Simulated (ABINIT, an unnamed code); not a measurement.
# AlN (F-43m): G0W0 with ABINIT, start to end, part 2 of 3

How does a plane-wave GW calculation on AlN (F-43m) run from the first input to the gap?

ABINIT 10.8.3.22 (patched build); PBE and many-body steps on it, plane waves. Known limits of the many-body steps: not at the basis limit.

So far. Step 2 (Ground state): The gap is indirect, with the least direct gap 0.87 eV higher.

## (3) Bands along the symmetry lines

Level of this step: DFT, PBE, plane waves, norm-conserving pseudopotentials (ABINIT).

The cheap functional maps the bands first; the places of the edges decide which points the dearer methods must see.

run.abi reads:

```
acell 3*1.0 Angstrom
rprim 
  -0.000000000000 2.183993559600 2.183993559600
  2.183993559600 -0.000000000000 2.183993559600
  2.183993559600 2.183993559600 -0.000000000000
ntypat 2
znucl 13 7
natom 2
typat 1 2
xred 
  0.000000000000 0.000000000000 0.000000000000
  0.750000000000 0.750000000000 0.750000000000
pp_dirpath "pseudos"
pseudos "Al.upf, N.upf"
ecut 36
iscf -2
irdden 1
kptopt 0
nkpt 50
kpt 
  0.00000000 0.00000000 0.00000000
  -0.06250000 -0.06250000 0.00000000
  -0.12500000 -0.12500000 0.00000000
  -0.18750000 -0.18750000 0.00000000
  -0.25000000 -0.25000000 0.00000000
  -0.31250000 -0.31250000 0.00000000
  -0.37500000 -0.37500000 0.00000000
  -0.43750000 -0.43750000 0.00000000
  -0.50000000 -0.50000000 0.00000000
  -0.48437500 -0.48437500 0.03125000
  -0.46875000 -0.46875000 0.06250000
  -0.45312500 -0.45312500 0.09375000
  -0.43750000 -0.43750000 0.12500000
  -0.42187500 -0.42187500 0.15625000
  -0.40625000 -0.40625000 0.18750000
  -0.39062500 -0.39062500 0.21875000
  -0.37500000 -0.37500000 0.25000000
  -0.37500000 0.00000000 0.37500000
  -0.32812500 0.00000000 0.32812500
  -0.28125000 0.00000000 0.28125000
  -0.23437500 0.00000000 0.23437500
  -0.18750000 0.00000000 0.18750000
  -0.14062500 0.00000000 0.14062500
  -0.09375000 0.00000000 0.09375000
  -0.04687500 0.00000000 0.04687500
  0.00000000 0.00000000 0.00000000
  0.00000000 0.00000000 0.06250000
  0.00000000 0.00000000 0.12500000
  0.00000000 0.00000000 0.18750000
  0.00000000 0.00000000 0.25000000
  0.00000000 0.00000000 0.31250000
  0.00000000 0.00000000 0.37500000
  0.00000000 0.00000000 0.43750000
  0.00000000 0.00000000 0.50000000
  -0.06250000 -0.03125000 0.46875000
  -0.12500000 -0.06250000 0.43750000
  -0.18750000 -0.09375000 0.40625000
  -0.25000000 -0.12500000 0.37500000
  -0.31250000 -0.15625000 0.34375000
  -0.37500000 -0.18750000 0.31250000
  -0.43750000 -0.21875000 0.28125000
  -0.50000000 -0.25000000 0.25000000
  -0.50000000 -0.28125000 0.21875000
  -0.50000000 -0.31250000 0.18750000
  -0.50000000 -0.34375000 0.15625000
  -0.50000000 -0.37500000 0.12500000
  -0.50000000 -0.40625000 0.09375000
  -0.50000000 -0.43750000 0.06250000
  -0.50000000 -0.46875000 0.03125000
  -0.50000000 -0.50000000 0.00000000
istwfk *1
nband 11
nbdbuf 2
tolwfr 1e-08
nstep 40
prtwf 0
prtvol 0
indata_prefix "in"
outdata_prefix "out"
tmpdata_prefix "tmp"
```

Command:

```sh
> abinit run.abi > log
```

Numbers of over 12 decimals in the logs are rounded to 6 here.

What it wrote:

```text
.Version 10.8.3.22 of ABINIT. v10.8.2 released Aug 2026.

 Symmetries : space group F-4 3 m (#216); Bravais cF (face-center cubic)
[... echo of the input left out ...]
== DATASET  1 ==================================================================
-   mpi_nproc: 1, omp_nthreads: -1 (-1 if OMP is not activated)

--- !DatasetInfo
iteration_state: {dtset: 1, }
dimensions: {natom: 2, nkpt: 50, mband: 11, nsppol: 1, nspinor: 1, nspden: 1, mpw: 1475, }
cutoff_energies: {ecut:  36.0, pawecutdg:  -1.0, }
electrons: {nelect:   8.00000000E+00, charge:   0.00000000E+00, occopt:   1.00000000E+00, tsmear:   1.00000000E-02, }

 Real(R)+Recip(G) space primitive vectors, cartesian coordinates (Bohr,Bohr^-1):
 R(1)=  0.0000000  4.1271497  4.1271497  G(1)= -0.1211490  0.1211490  0.1211490
 R(2)=  4.1271497  0.0000000  4.1271497  G(2)=  0.1211490 -0.1211490  0.1211490
 R(3)=  4.1271497  4.1271497  0.0000000  G(3)=  0.1211490  0.1211490 -0.1211490
 Unit cell volume ucvol=  1.4059849E+02 bohr^3
 Angles (23,13,12)=  6.00000000E+01  6.00000000E+01  6.00000000E+01 degrees

 getcut: wavevector=  0.0000  0.0000  0.0000  ngfft=  32  32  32
         ecut(hartree)=     36.000   => boxcut(ratio)=   2.02987

--- Pseudopotential description ------------------------------------------------
- Al Generated using ONCVPSP code by D. R. Hamann
- 13.00000   3.00000  171031                  znucl, zion, pspdat
12 -101130 2 -1 1876                          pspcod,pspxc,lmax,lloc,mmax
     nproj     2     2     2
  pspatm : epsatm=    4.08140545
         --- l  ekb(1:nproj) -->
             0    5.126667    0.728291
             1    7.287548    0.832437
             2   -2.770497   -0.637722
 pspatm: atomic psp has been read  and splines computed

- N Generated using ONCVPSP code by D. R. Hamann
-  7.00000   5.00000  171031                  znucl, zion, pspdat
12 -101130 1 -1 1058                          pspcod,pspxc,lmax,lloc,mmax
     nproj     2     2     0
  pspatm : epsatm=    5.20977870
         --- l  ekb(1:nproj) -->
[...]
pspatm: atomic psp has been read  and splines computed

--------------------------------------------------------------------------------

================================================================================
 prteigrs : about to open file out_EIG
 Non-SCF case, kpt    1 (  0.00000  0.00000  0.00000), residuals and eigenvalues=
  9.71E-10  2.77E-09  4.29E-09  7.32E-09  6.57E-10  1.48E-09  2.28E-09  8.19E-09
[...]
-3.6046E-01  1.8958E-01  1.8958E-01  1.8958E-01  3.4363E-01  6.5223E-01
  6.5223E-01  6.5223E-01  8.4170E-01  8.4170E-01  8.9101E-01
 Non-SCF case, kpt    2 ( -0.06250 -0.06250  0.00000), residuals and eigenvalues=
  1.61E-09  4.70E-09  3.30E-09  4.21E-09  2.01E-09  3.11E-09  1.76E-09  3.04E-09
[...]
-3.5763E-01  1.7673E-01  1.8652E-01  1.8652E-01  3.5768E-01  6.4259E-01
[...]
5.51E-09  4.84E-09  2.51E-09  3.94E-09  1.53E-09  4.56E-09  1.74E-09  7.44E-09
[...]
-3.4934E-01  1.4803E-01  1.7814E-01  1.7814E-01  3.8760E-01  6.1896E-01
  6.6769E-01  6.6769E-01  6.9898E-01  8.5904E-01  9.2688E-01
[...]
Non-SCF case, kpt   49 ( -0.50000 -0.46875  0.03125), residuals and eigenvalues=
[...]
-2.6170E-01  1.0381E-02  1.2267E-01  1.2270E-01  3.1521E-01  5.1016E-01
  6.9990E-01  7.6114E-01  7.6755E-01  1.0562E+00  1.0588E+00
 Non-SCF case, kpt   50 ( -0.50000 -0.50000  0.00000), residuals and eigenvalues=
[...]
-2.6178E-01  9.5895E-03  1.2433E-01  1.2433E-01  3.1176E-01  5.0752E-01
  7.0112E-01  7.6645E-01  7.6645E-01  1.0537E+00  1.0698E+00

--- !ResultsGS
iteration_state: {dtset: 1, }
comment   : Summary of ground state results
lattice_vectors:
- [ -0.0000000,   4.1271497,   4.1271497, ]
- [  4.1271497,  -0.0000000,   4.1271497, ]
- [  4.1271497,   4.1271497,  -0.0000000, ]
lattice_lengths: [   5.83667,    5.83667,    5.83667, ]
lattice_angles: [ 60.000,  60.000,  60.000, ] # degrees, (23, 13, 12)
lattice_volume:   1.4059849E+02
convergence: {deltae:  0.000E+00, res2:  0.000E+00, residm:  9.997E-09, diffor:  0.000E+00, }
etotal    :  -1.27923967E+01
entropy   :   0.00000000E+00
fermie    :   1.89575042E-01
cartesian_stress_tensor: null
pressure_GPa: null
xred      :
- [  0.0000E+00,   0.0000E+00,   0.0000E+00, Al]
- [  7.5000E-01,   7.5000E-01,   7.5000E-01,  N]
cartesian_forces: null
force_length_stats: {min: null, max: null, mean: null, }

 Integrated electronic density in atomic spheres:
 ------------------------------------------------
 Atom  Sphere_radius  Integrated_density
[...]
================================================================================

 ----iterations are completed or convergence reached----

 Mean square residual over all n,k,spin=   46.700E-10; max=  99.965E-10
 reduced coordinates (array xred) for    2 atoms
[...]
cartesian coordinates (angstrom) at end:
    1      0.000000     0.000000     0.000000
    2      3.275990     3.275990     3.275990
 length scales=  1.889726125908  1.889726125908  1.889726125908 bohr
              =  1.000000000000  1.000000000000  1.000000000000 angstroms
 prteigrs : about to open file out_EIG
 Eigenvalues (hartree) for nkpt=  50  k points:
 kpt#   1, nband= 11, wtk=  1.00000, kpt=  0.0000  0.0000  0.0000 (reduced coord)
[...]
kpt#   2, nband= 11, wtk=  1.00000, kpt= -0.0625 -0.0625  0.0000 (reduced coord)
[...]
kpt#   3, nband= 11, wtk=  1.00000, kpt= -0.1250 -0.1250  0.0000 (reduced coord)
[...]
kpt#  49, nband= 11, wtk=  1.00000, kpt= -0.5000 -0.4687  0.0313 (reduced coord)
  -0.26170    0.01038    0.12267    0.12270    0.31521    0.51016    0.69990    0.76114
   0.76755    1.05617    1.05884
 kpt#  50, nband= 11, wtk=  1.00000, kpt= -0.5000 -0.5000  0.0000 (reduced coord)
  -0.26178    0.00959    0.12433    0.12433    0.31176    0.50752    0.70112    0.76645
   0.76645    1.05374    1.06976

== END DATASET(S) ==============================================================
================================================================================

 -outvars: echo values of variables after computation  --------
            nband          11
             nkpt          50
          spgroup         216
 [... the other variables as echoed above ...]

 Calculation completed.
```

This step gave:

```
gap                        : 3.325 eV
k of the valence top       : 0, 0, 0
k of the conduction bottom : -0.5, -0.5, 0
least direct gap           : 4.192 eV
```

The gap is 3.325 eV, as in the run before at this level.

The electronic bands at the labelled points (eV, zero at the top of the highest filled band; v1 is the highest filled band, c1 the lowest empty one):

```
    point      v4     v3     v2     v1    c1     c2     c3     c4
        Γ  -14.97   0.00   0.00   0.00  4.19  12.59  12.59  12.59
  halfway  -13.84  -2.88  -0.98  -0.98  5.96  10.29  11.51  14.02
        X  -12.28  -4.90  -1.78  -1.78  3.32   8.65  13.92  15.70
  halfway  -12.27  -4.73  -2.47  -1.67  3.96   9.19  13.67  15.23
        U  -12.30  -4.25  -3.63  -1.37  5.17  10.12  13.05  14.17
jump to K  -12.30  -4.25  -3.63  -1.37  5.17  10.12  13.05  14.17
  halfway  -13.74  -3.54  -1.50  -0.20  7.34  10.30  11.41  12.58
        Γ  -14.97   0.00   0.00   0.00  4.19  12.59  12.59  12.59
  halfway  -14.12  -3.26  -0.26  -0.26  6.45  10.98  12.35  12.35
        L  -12.92  -5.86  -0.48  -0.48  7.39   9.85  11.17  11.17
  halfway  -12.60  -5.14  -2.22  -1.12  7.11   9.26  12.17  12.69
        W  -12.23  -3.77  -3.44  -2.70  6.05  11.45  11.98  12.16
  halfway  -12.25  -4.56  -2.40  -2.29  4.57   9.69  13.40  13.89
        X  -12.28  -4.90  -1.78  -1.78  3.32   8.65  13.92  15.70
```

The electronic bands as a text plot (rows in eV, shown from -8.0 to 9.3 only):

```
    9.0 |         ++++++      ++                    +++       +++
    8.2 |                     ++                    +
    7.5 |                   ++  +              +++++ +
    6.8 |                        ++         +++       ++
    6.1 |    +++           +               +            ++++
    5.4 |  ++   ++        +        ++    ++                 +
    4.6 | +              +           +  +                    +
    3.9 |+        +++  ++             ++                      ++
    3.2 |            ++                                         +
    2.5 |
    1.7 |
    1.0 |
    0.3 |*                         ******
   -0.4 | ****              **********  *************
   -1.1 |  ** ****       ***    *****    **         ****
   -1.9 |    *    *******                  *         ** *     ***
   -2.6 |     **       **     ** **                    * *****
   -3.3 |       **       *****  *           *           *****
   -4.0 |         *      ***  **             **         *****
   -4.8 |          ******   **                 *       *     ****
   -5.5 |                                       * *****
   -6.2 |                                        *
   -6.9 |
   -7.6 |
         Γ           X  U|K            Γ         L        W     X
```

## (4) Empty states on the mesh, 6×6×6 mesh, 72 bands

The sums over transitions need many empty states on a uniform mesh; this step solves for them.

run.abi reads:

```
acell 3*1.0 Angstrom
rprim 
  -0.000000000000 2.183993559600 2.183993559600
  2.183993559600 -0.000000000000 2.183993559600
  2.183993559600 2.183993559600 -0.000000000000
ntypat 2
znucl 13 7
natom 2
typat 1 2
xred 
  0.000000000000 0.000000000000 0.000000000000
  0.750000000000 0.750000000000 0.750000000000
pp_dirpath "pseudos"
pseudos "Al.upf, N.upf"
ecut 36
ngkpt 6 6 6
nshiftk 1
shiftk 0 0 0
kptopt 1
chksymbreak 0
iscf -2
irdden 1
istwfk *1
nband 72
nbdbuf 6
tolwfr 1e-09
nstep 60
prtvol 0
indata_prefix "in"
outdata_prefix "out"
tmpdata_prefix "tmp"
```

Command:

```sh
> abinit run.abi > log
```

What it wrote:

```text
.Version 10.8.3.22 of ABINIT. v10.8.2 released Aug 2026.

 Symmetries : space group F-4 3 m (#216); Bravais cF (face-center cubic)
[... echo of the input left out ...]
== DATASET  1 ==================================================================
-   mpi_nproc: 1, omp_nthreads: -1 (-1 if OMP is not activated)

--- !DatasetInfo
iteration_state: {dtset: 1, }
dimensions: {natom: 2, nkpt: 16, mband: 72, nsppol: 1, nspinor: 1, nspden: 1, mpw: 1464, }
cutoff_energies: {ecut:  36.0, pawecutdg:  -1.0, }
electrons: {nelect:   8.00000000E+00, charge:   0.00000000E+00, occopt:   1.00000000E+00, tsmear:   1.00000000E-02, }

 Real(R)+Recip(G) space primitive vectors, cartesian coordinates (Bohr,Bohr^-1):
 R(1)=  0.0000000  4.1271497  4.1271497  G(1)= -0.1211490  0.1211490  0.1211490
 R(2)=  4.1271497  0.0000000  4.1271497  G(2)=  0.1211490 -0.1211490  0.1211490
 R(3)=  4.1271497  4.1271497  0.0000000  G(3)=  0.1211490  0.1211490 -0.1211490
 Unit cell volume ucvol=  1.4059849E+02 bohr^3
 Angles (23,13,12)=  6.00000000E+01  6.00000000E+01  6.00000000E+01 degrees

 getcut: wavevector=  0.0000  0.0000  0.0000  ngfft=  32  32  32
         ecut(hartree)=     36.000   => boxcut(ratio)=   2.02987

--- Pseudopotential description ------------------------------------------------
- Al Generated using ONCVPSP code by D. R. Hamann
- 13.00000   3.00000  171031                  znucl, zion, pspdat
12 -101130 2 -1 1876                          pspcod,pspxc,lmax,lloc,mmax
     nproj     2     2     2
  pspatm : epsatm=    4.08140545
         --- l  ekb(1:nproj) -->
             0    5.126667    0.728291
             1    7.287548    0.832437
             2   -2.770497   -0.637722
 pspatm: atomic psp has been read  and splines computed

- N Generated using ONCVPSP code by D. R. Hamann
-  7.00000   5.00000  171031                  znucl, zion, pspdat
12 -101130 1 -1 1058                          pspcod,pspxc,lmax,lloc,mmax
     nproj     2     2     0
  pspatm : epsatm=    5.20977870
         --- l  ekb(1:nproj) -->
[...]
pspatm: atomic psp has been read  and splines computed

--------------------------------------------------------------------------------

================================================================================
 prteigrs : about to open file out_EIG
 Non-SCF case, kpt    1 (  0.00000  0.00000  0.00000), residuals and eigenvalues=
  8.30E-10  1.22E-10  1.09E-10  4.72E-10  2.28E-10  1.50E-10  2.45E-10  7.07E-10
  1.90E-10  6.93E-10  7.65E-11  1.25E-10  2.61E-10  1.50E-10  5.01E-10  5.87E-11
  2.24E-10  3.65E-10  6.01E-11  4.90E-10  5.65E-10  3.18E-11  1.11E-10  2.41E-11
[...]
-3.6046E-01  1.8958E-01  1.8958E-01  1.8958E-01  3.4363E-01  6.5223E-01
  6.5223E-01  6.5223E-01  8.4170E-01  8.4170E-01  8.9101E-01  8.9101E-01
  8.9101E-01  9.6680E-01  1.1470E+00  1.4588E+00  1.4588E+00  1.4588E+00
[...]
4.0072E+00  4.0131E+00  4.1416E+00  4.1416E+00  4.4020E+00  4.4020E+00
  4.4020E+00  4.5045E+00  4.6797E+00  4.6807E+00  4.6991E+00  4.6991E+00
 prteigrs : prtvol=0 or 1, do not print more k-points.

--- !ResultsGS
iteration_state: {dtset: 1, }
comment   : Summary of ground state results
lattice_vectors:
- [ -0.0000000,   4.1271497,   4.1271497, ]
- [  4.1271497,  -0.0000000,   4.1271497, ]
- [  4.1271497,   4.1271497,  -0.0000000, ]
lattice_lengths: [   5.83667,    5.83667,    5.83667, ]
lattice_angles: [ 60.000,  60.000,  60.000, ] # degrees, (23, 13, 12)
lattice_volume:   1.4059849E+02
convergence: {deltae:  0.000E+00, res2:  0.000E+00, residm:  9.984E-10, diffor:  0.000E+00, }
etotal    :  -1.27923967E+01
entropy   :   0.00000000E+00
fermie    :   1.89575042E-01
cartesian_stress_tensor: null
pressure_GPa: null
xred      :
- [  0.0000E+00,   0.0000E+00,   0.0000E+00, Al]
- [  7.5000E-01,   7.5000E-01,   7.5000E-01,  N]
cartesian_forces: null
force_length_stats: {min: null, max: null, mean: null, }

 Integrated electronic density in atomic spheres:
 ------------------------------------------------
 Atom  Sphere_radius  Integrated_density
[...]
================================================================================

 ----iterations are completed or convergence reached----

 Mean square residual over all n,k,spin=   38.617E-11; max=  99.845E-11
 reduced coordinates (array xred) for    2 atoms
       0.000000000000      0.000000000000      0.000000000000
       0.750000000000      0.750000000000      0.750000000000

 cartesian coordinates (angstrom) at end:
    1      0.000000     0.000000     0.000000
    2      3.275990     3.275990     3.275990
 length scales=  1.889726125908  1.889726125908  1.889726125908 bohr
              =  1.000000000000  1.000000000000  1.000000000000 angstroms
 prteigrs : about to open file out_EIG
 Eigenvalues (hartree) for nkpt=  16  k points:
 kpt#   1, nband= 72, wtk=  0.00463, kpt=  0.0000  0.0000  0.0000 (reduced coord)
[...]
3.32521    3.32521    4.00716    4.00716    4.00716    4.01306    4.14161    4.14161
   4.40198    4.40198    4.40198    4.50451    4.67969    4.68073    4.69915    4.69915
 prteigrs : prtvol=0 or 1, do not print more k-points.

== END DATASET(S) ==============================================================
================================================================================

 -outvars: echo values of variables after computation  --------
            nband          72
             nkpt          16
          spgroup         216
 [... the other variables as echoed above ...]

 Calculation completed.
```

This step gave:

```yaml
gap: 3.325 eV
k_of_the_valence_top: 0, 0, 0
k_of_the_conduction_bottom: 0.5, 0.5, 0
least_direct_gap: 4.192 eV
k_points_computed: 16
lowest_point_of_the_top_converged_band_above_the_valence_top: 106.1802 eV
```

On this mesh the gap is 3.325 eV.

## (5) Screening, 6×6×6 mesh, 66 bands, screening to 217.7 eV

The RPA dielectric matrix is built and inverted for each q.

This step: RPA screening on PBE, plane waves, norm-conserving pseudopotentials.

Changes to run.abi since step 4:

```diff
@@ -20,10 +20,11 @@
 chksymbreak 0
-iscf -2
-irdden 1
 istwfk *1
-nband 72
-nbdbuf 6
-tolwfr 1e-09
-nstep 60
-prtvol 0
+occopt 1
+irdwfk 1
+optdriver 3
+nband 66
+ecuteps 8
+inclvkb 2
+awtr 1
+symchi 1
 indata_prefix "in"
```

Command:

```sh
> abinit run.abi > log
```

What it wrote:

```text
.Version 10.8.3.22 of ABINIT. v10.8.2 released Aug 2026.

 Symmetries : space group F-4 3 m (#216); Bravais cF (face-center cubic)
[... echo of the input left out ...]
== DATASET  1 ==================================================================
-   mpi_nproc: 1, omp_nthreads: -1 (-1 if OMP is not activated)

--- !DatasetInfo
iteration_state: {dtset: 1, }
dimensions: {natom: 2, nkpt: 16, mband: 66, nsppol: 1, nspinor: 1, nspden: 1, mpw: 1464, }
cutoff_energies: {ecut:  36.0, pawecutdg:  -1.0, }
electrons: {nelect:   8.00000000E+00, charge:   0.00000000E+00, occopt:   1.00000000E+00, tsmear:   1.00000000E-02, }

 SCREENING: Calculation of the susceptibility and dielectric matrices

 Based on a program developped by R.W. Godby, V. Olevano, G. Onida, and L. Reining.
 Incorporated in ABINIT by V. Olevano, G.-M. Rignanese, and M. Torrent.
.Using double precision arithmetic ; gwpc =  8

[... cell and pseudopotentials left out ...]
--------------------------------------------------------------------------------

 ==== K-mesh for the wavefunctions ====
 Number of points in the irreducible wedge :    16
[... list of points left out ...]
 Together with 24 symmetry operations and time-reversal symmetry
 yields   216 points in the full Brillouin Zone.

 ==== Q-mesh for the screening function ====
 Number of points in the irreducible wedge :    16
[... list of points left out ...]
 Together with 24 symmetry operations and time-reversal symmetry
 yields   216 points in the full Brillouin Zone.

 setmesh: FFT mesh size selected  =    24x   24x   24
          total number of points  =        13824

 vcoul_init : cutoff-mode = AUXILIARY_FUNCTION
 q-points for optical limit:   1
     1)      0.000010    0.000020    0.000030

- screening: taking advantage of time-reversal symmetry
- Maximum band index for partially occupied states nbvw = 4
- Remaining bands to be divided among processors   nbcw = 62
- Number of bands treated by each node ~62

 Number of electrons calculated from density =    8.0000; Expected =    8.0000
 average of density, n =  0.056900
 r_s =    1.6129
 omega_plasma =   23.0097 [eV]

 calculating chi0 at frequencies [eV] :
  1    0.000000E+00    0.000000E+00
  2    0.000000E+00    2.300966E+01

--------------------------------------------------------------------------------
  q-point number  1        q = ( 0.000000, 0.000000, 0.000000) [r.l.u.]
--------------------------------------------------------------------------------
[... chi0 elements left out ...]
 For q-point:  0.000010 0.000020 0.000030
  dielectric constant =   4.3554
  dielectric constant without local fields =   4.8003

  Average fulfillment of the sum rule on Im[epsilon] for q-point    1 :     80.83  [%]
[... wings left out ...]
  q-point number  2        q = ( 0.166667, 0.000000, 0.000000) [r.l.u.]
--------------------------------------------------------------------------------
[... chi0 elements left out ...]
  Average fulfillment of the sum rule on Im[epsilon] for q-point    2 :     92.37  [%]

 [... 14 further q-points ...]
```

This step gave:

| Property | Result |
| --- | --- |
| ε∞ with local fields, on this mesh, along the program's q direction | 4.355 |
| the same without local fields | 4.800 |
| plasma frequency | 23.01 eV |
| plane waves in the screening matrix | 169 |

Local fields lower ε∞ by 9 %.

(Continued in part 3 of 3.)

[Paths, hosts, dates, memory and timing lines, banners, echoed tables and standing remarks are left out of the program output.]

[Logs are printed without paths, hosts, clocks, repeated set-up lines and the standing remarks that a program may print on its own settings, such as how far it seeks lower states.]

[Runs of the session that timed out or met a known fault of the program may be left out.]

[Hosts, paths, dates, database ids (printed as entryN), source tags and the programs' standing remarks are cut or masked in the printed files.]

[G0W0 gaps are taken among the corrected bands and points alone; a level outside them can change the order at an edge.]

[Where the unnamed code stands beside ABINIT at settings called matched, ABINIT's density can come from a denser mesh and the files from another edition; pairs whose starting gaps differed by over 0.03 eV were left out, so agreement reads better than it is.]
